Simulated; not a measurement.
# GaSe (P6_3/mmc): how G0W0 depends on its starting point, part 2 of 2

One-shot GW is not self-consistent; how far does the start matter for GaSe (P6_3/mmc)?

G0W0 on several functionals, plane waves, PAW. Known limits of the many-body steps: not at the basis limit; no spin-orbit coupling; coarse k mesh.

So far. Step 2 (G0W0 on LDA): The gap on the mesh goes from 0.76 eV to 1.77 eV, a correction of +1.01 eV, though a band edge has moved to another state. The program marks an edge row as in doubt.

The database entry behind the starting cell differs from later determinations by our own check (a about 0.4 % short), so it need not match the best structure at ambient conditions.

**3. G0W0 on PBEsol**

The same correction from a different start measures what one shot leaves open.

This step: G0W0 on PBEsol, plane waves, PAW; PAW set soft_1.

input.yaml

```yaml
crystal:
  lattice:
    - [3.742, 0.0, 0.0]
    - [-1.871, 3.240667061, 0.0]
    - [0.0, 0.0, 15.919]
  atoms:
    - { symbol: Ga, position: [0.3333333333, 0.6666666667, 0.1733489568] }
    - { symbol: Ga, position: [0.6666666667, 0.3333333333, 0.6733489568] }
    - { symbol: Ga, position: [0.3333333333, 0.6666666667, 0.3266510432] }
    - { symbol: Ga, position: [0.6666666667, 0.3333333333, 0.8266510432] }
    - { symbol: Se, position: [0.3333333333, 0.6666666667, 0.5987216087] }
    - { symbol: Se, position: [0.6666666667, 0.3333333333, 0.0987216087] }
    - { symbol: Se, position: [0.3333333333, 0.6666666667, 0.9012783913] }
    - { symbol: Se, position: [0.6666666667, 0.3333333333, 0.4012783913] }
kpoints:
  mp_grid: { grid: [6, 6, 2] }
hamiltonian:
  xc: pbesol
  pseudopotentials: { kind: paw, paw: { folder: soft_1 }, xc_functional: pbe }
scf:
  occupations: { method: fixed }
gw:
  n_empty_bands: 438
  ecut_chi: 100
  qp_bands: [v2, c2]
  qp_kpoints: band_edges
  screening: { model: contour_deformation }
```

Run with:

```console
$ dft run input.yaml --threads 2 --pin off --max-ram 73728MiB --backend cuda --events-out ev --progress --plain --runs-dir out --devices 1 --max-vram 13GiB
```

Numbers of over 12 decimals in the logs are rounded to 6 here.

Log:

```text
GPUs: using 1 of 1 available (devices: 1).
[...]
GPU FFT provider: cuFFT
GPU libraries: cuBLAS 13.8.2, cuFFT 12.4.0, cuSOLVER 12.3.4
Crystal: 8 atoms, lattice volume = 193.043 Å³
Basis set: ecut = 420 eV, 3797 PW (Γ)
Bands: 70, of which v1, the nominal top of the filled ones, is band 58 counted from 1 (57 counted from 0)
Symmetry: 24 space group operations
[...]
k-points: 14 of 72
[...]
GPU buffer pool allocated for 78732 grid points (all kernels)
[...]
SCF iter   1: F=—  HF=-36680.395413 eV  |F-HF|=—  |Δ(HF+E_count)|=         —  Δρ=6.72e-2  dr2=3.28e1  ethr=3.10e-3  ⟨swp⟩=4.6  Hψ=3018  notcnv=0  defer=135
[...]
SCF iter  10: F=-36674.098754 eV  HF=-36674.098754 eV  |F-HF|=2.01e-8  |Δ(HF+E_count)|=   3.46e-7  Δρ=1.98e-6  dr2=1.17e-8  ethr=8.62e-11  ⟨swp⟩=10.5  Hψ=4495  notcnv=0
SCF 1 converged in 10 iterations: F = -36674.098754 eV  dr2 = 1.17e-8
[...]
NSCF: frozen V_eff on 14 k-points
[...]
G₀W₀ screening: q 1/14
[... further progress lines ...]
SCF converged after 10 iterations
Free energy (F): -36674.098754 eV
[...]
Internal energy: -36674.098754 eV  (E = F + TS)
E sigma→0 (E₀):  -36674.098754 eV
Fermi energy:    7.226297 eV
[...]
--- Band table (eV; the first three rows and the last of 14) ---
  k-point 0: bands = [... 54 lower, 5.9626, 6.0897, 6.0897, 7.2263, 8.1157, 9.1792, 9.3854, 9.4970, ... 8 higher]
  k-point 1: bands = [... 54 lower, 6.0481, 6.0481, 6.2797, 6.2797, 8.8114, 8.8114, 9.4309, 9.4309, ... 8 higher]
  k-point 2: bands = [... 54 lower, 5.5513, 5.7314, 5.9488, 6.9168, 9.4437, 9.6378, 9.8059, 9.9833, ... 8 higher]
  k-point 13: bands = [... 54 lower, 4.4619, 4.4619, 5.2461, 5.2461, 8.7784, 8.7784, 9.6274, 9.6274, ... 8 higher]
[...]
0    57      6.0897   -18.4145     1.6662   -16.2537  0.7618     5.5899     5.5952  root
     0    58      7.2263   -16.9565     1.1146   -15.3743  0.7679     6.7549     6.7587  root
     0    59      8.1157   -10.7873    -3.5263   -14.8741  0.7884     8.6818     8.6761  root
     0    60      9.1792   -10.7852    -3.7913   -15.1102  0.7761     9.7194     9.7128  root
     1    57      6.2797   -15.9856     1.1169   -14.4442  0.7635     5.8512     5.8553  root
     1    58      6.2797   -15.9856     1.1169   -14.4442  0.7635     5.8512     5.8553  root
     1    59      8.8114   -11.3182    -3.4579   -15.2605  0.7795     9.3003     9.2959  root
     1    60      8.8114   -11.3182    -3.4579   -15.2605  0.7795     9.3003     9.2959  root
[...]
13    57      5.2461   -16.7620     1.8587   -14.3433  0.7501     4.6774     4.6861  root
    13    58      5.2461   -16.7620     1.8587   -14.3433  0.7501     4.6774     4.6861  root
    13    59      8.7784    -7.0071    -3.5294   -10.7174  0.7860     8.9599     8.9594  root
    13    60      8.7784    -7.0071    -3.5294   -10.7174  0.7860     8.9599     8.9594  root
```

The job ended after 71 s (1 × NVIDIA H100 80GB HBM3 (shared by 6 runs) with 2 threads of AMD EPYC 7R13 (Zen 3), shared host; peak memory 2.1 GiB).

This step gave:

- bands summed: 496
- RPA ε∞ on this mesh (eigenvalues): 8.654, 8.823, 8.823
- plane waves in the screening matrix: 391
- q-points in the mesh: 72
- G0W0 gap on the mesh: 1.844 eV
- k of the valence top: 0, 0, 0
- k of the conduction bottom: 0, -0.5, 0
- starting gap on the mesh: 0.8894 eV
- Z at the valence top: 0.7679
- Z at the conduction bottom: 0.7870
- least direct G0W0 gap on the computed points: 1.917 eV

Against the run with 6×6×2 mesh, 438 empty bands, screening to 100 eV, PAW set soft_1 files on LDA, the gap moves by +0.08 eV, while the start moved by +0.13 eV.

**4. G0W0 on PBE**

This step: G0W0 on PBE, plane waves, PAW; PAW set soft_1.

input.yaml, as its differences from that of step 3:

```diff
@@ -17,4 +17,4 @@
 hamiltonian:
-  xc: pbesol
-  pseudopotentials: { kind: paw, paw: { folder: soft_1 }, xc_functional: pbe }
+  xc: pbe
+  pseudopotentials: { kind: paw, paw: { folder: soft_1 } }
 scf:
```

Log:

```text
GPUs: using 1 of 1 available (devices: 1).
[...]
GPU FFT provider: cuFFT
GPU libraries: cuBLAS 13.8.2, cuFFT 12.4.0, cuSOLVER 12.3.4
Crystal: 8 atoms, lattice volume = 193.043 Å³
Basis set: ecut = 420 eV, 3797 PW (Γ)
Bands: 70, of which v1, the nominal top of the filled ones, is band 58 counted from 1 (57 counted from 0)
Symmetry: 24 space group operations
[...]
k-points: 14 of 72
[...]
1    60      9.0079   -11.2918    -3.4556   -15.1411  0.7818     9.4038     9.4017  root
[...]
13    57      5.3744   -16.7977     1.8926   -14.2593  0.7522     4.7188     4.7287  root
    13    58      5.3744   -16.7977     1.8926   -14.2593  0.7522     4.7188     4.7287  root
    13    59      8.9941    -7.0182    -3.4935   -10.5509  0.7880     9.0334     9.0334  root
    13    60      8.9941    -7.0182    -3.4935   -10.5509  0.7880     9.0334     9.0334  root
[key lines of the parts left out:]
SCF converged after 10 iterations
Free energy (F): -37013.011684 eV
Fermi energy:    7.347239 eV
```

It took 54 s on 1 × NVIDIA H100 80GB HBM3 (shared by 6 runs) with 2 threads; peak memory 2.1 GiB; 75 s of CPU time.

Numbers from this step:

```yaml
bands_summed: 496
rpa_eps_infinity_on_this_mesh_eigenvalues: 7.750, 8.459, 8.459
plane_waves_in_the_screening_matrix: 391
g0w0_gap_on_the_mesh: 1.892 eV
k_of_the_valence_top: 0, 0, 0
k_of_the_conduction_bottom: 0, -0.5, 0
starting_gap_on_the_mesh: 0.9920 eV
least_direct_g0w0_gap_on_the_computed_points: 1.977 eV
```

Against the run with 6×6×2 mesh, 438 empty bands, screening to 100 eV, PAW set soft_1 files on PBEsol, the gap moves by +0.05 eV, while the start moved by +0.10 eV.

**5. The starts together**

All on the 6×6×2 mesh with 438 empty bands and screening to 100 eV. Times are wall times on 1 × NVIDIA H100 80GB HBM3 (shared by 6 runs) with 2 threads of AMD EPYC 7R13 (Zen 3), shared host, good to a factor of about two.

```tsv
start	starting gap (eV)	shift (eV)	G0W0 gap (eV)	RPA ε∞ (harmonic mean)	Z (valence, conduction)	time
LDA	0.76	+1.01	1.77	9.49	0.76, 0.78	46 s
PBEsol	0.89	+0.96	1.84	8.77	0.77, 0.79	71 s
PBE	0.99	+0.90	1.89	8.21	0.77, 0.79	54 s
```

How the two edges are built up, in eV (the quasiparticle level is the starting level plus Σx plus Σc less Vxc):

```tsv
run	edge	start	Σx	Σc	Vxc	Z	QP
LDA	valence top	7.04	-16.98	1.05	-15.63	0.76	6.75
LDA	conduction bottom	7.90	-9.43	-3.55	-13.59	0.78	8.51
PBEsol	valence top	7.23	-16.96	1.11	-15.37	0.77	6.76
PBEsol	conduction bottom	8.18	-9.35	-3.50	-13.28	0.79	8.60
PBE	valence top	7.35	-17.01	1.16	-15.31	0.77	6.80
PBE	conduction bottom	8.38	-9.40	-3.47	-13.18	0.79	8.70
```

 Where G0W0 reorders the edges (LDA, PBEsol and PBE), the two states listed lie further apart at the start than the starting gap.

**6. Results**

```
G0W0@LDA     : 1.77 eV (start 0.76 eV)
G0W0@PBEsol  : 1.84 eV (start 0.89 eV)
G0W0@PBE     : 1.89 eV (start 0.99 eV)
known limits : not at the basis limit; no spin-orbit coupling; coarse k mesh
```

What this shows: The starting gaps span 0.23 eV and the G0W0 gaps 0.12 eV. The smallest correction, +0.90 eV, is on PBE, the start nearest to reproducing itself, though another is as near within the errors. Bands and cutoff are finite, so the gap is not at the basis limit. The miss can reach some tenths of an eV and take either sign; the mesh is an error of its own. The 6×6×2 mesh is coarse for this cell (its supercell is 22 Å along the shortest edge). The RPA ε∞ on it, from the LDA start, is 9.10 and 10.39; such meshes misread the long-range screening, most where the gap is narrow. The many-body steps are scalar-relativistic: spin-orbit coupling is not in them. The program marks a band-edge row as in doubt, so the gap is less sure than its digits.

[Paths, hosts, dates, memory and timing lines, banners, echoed tables and standing remarks are left out of the program output.]

[Logs are printed without paths, hosts, clocks, repeated set-up lines and the standing remarks that a program may print on its own settings, such as how far it seeks lower states.]

[Runs of the session that timed out or met a known fault of the program may be left out.]

[Cells called generated may have been cut or substituted from an entry of the Crystallography Open Database or the Materials Project.]

[Hosts, paths, dates, database ids (printed as entryN), source tags and the programs' standing remarks are cut or masked in the printed files.]
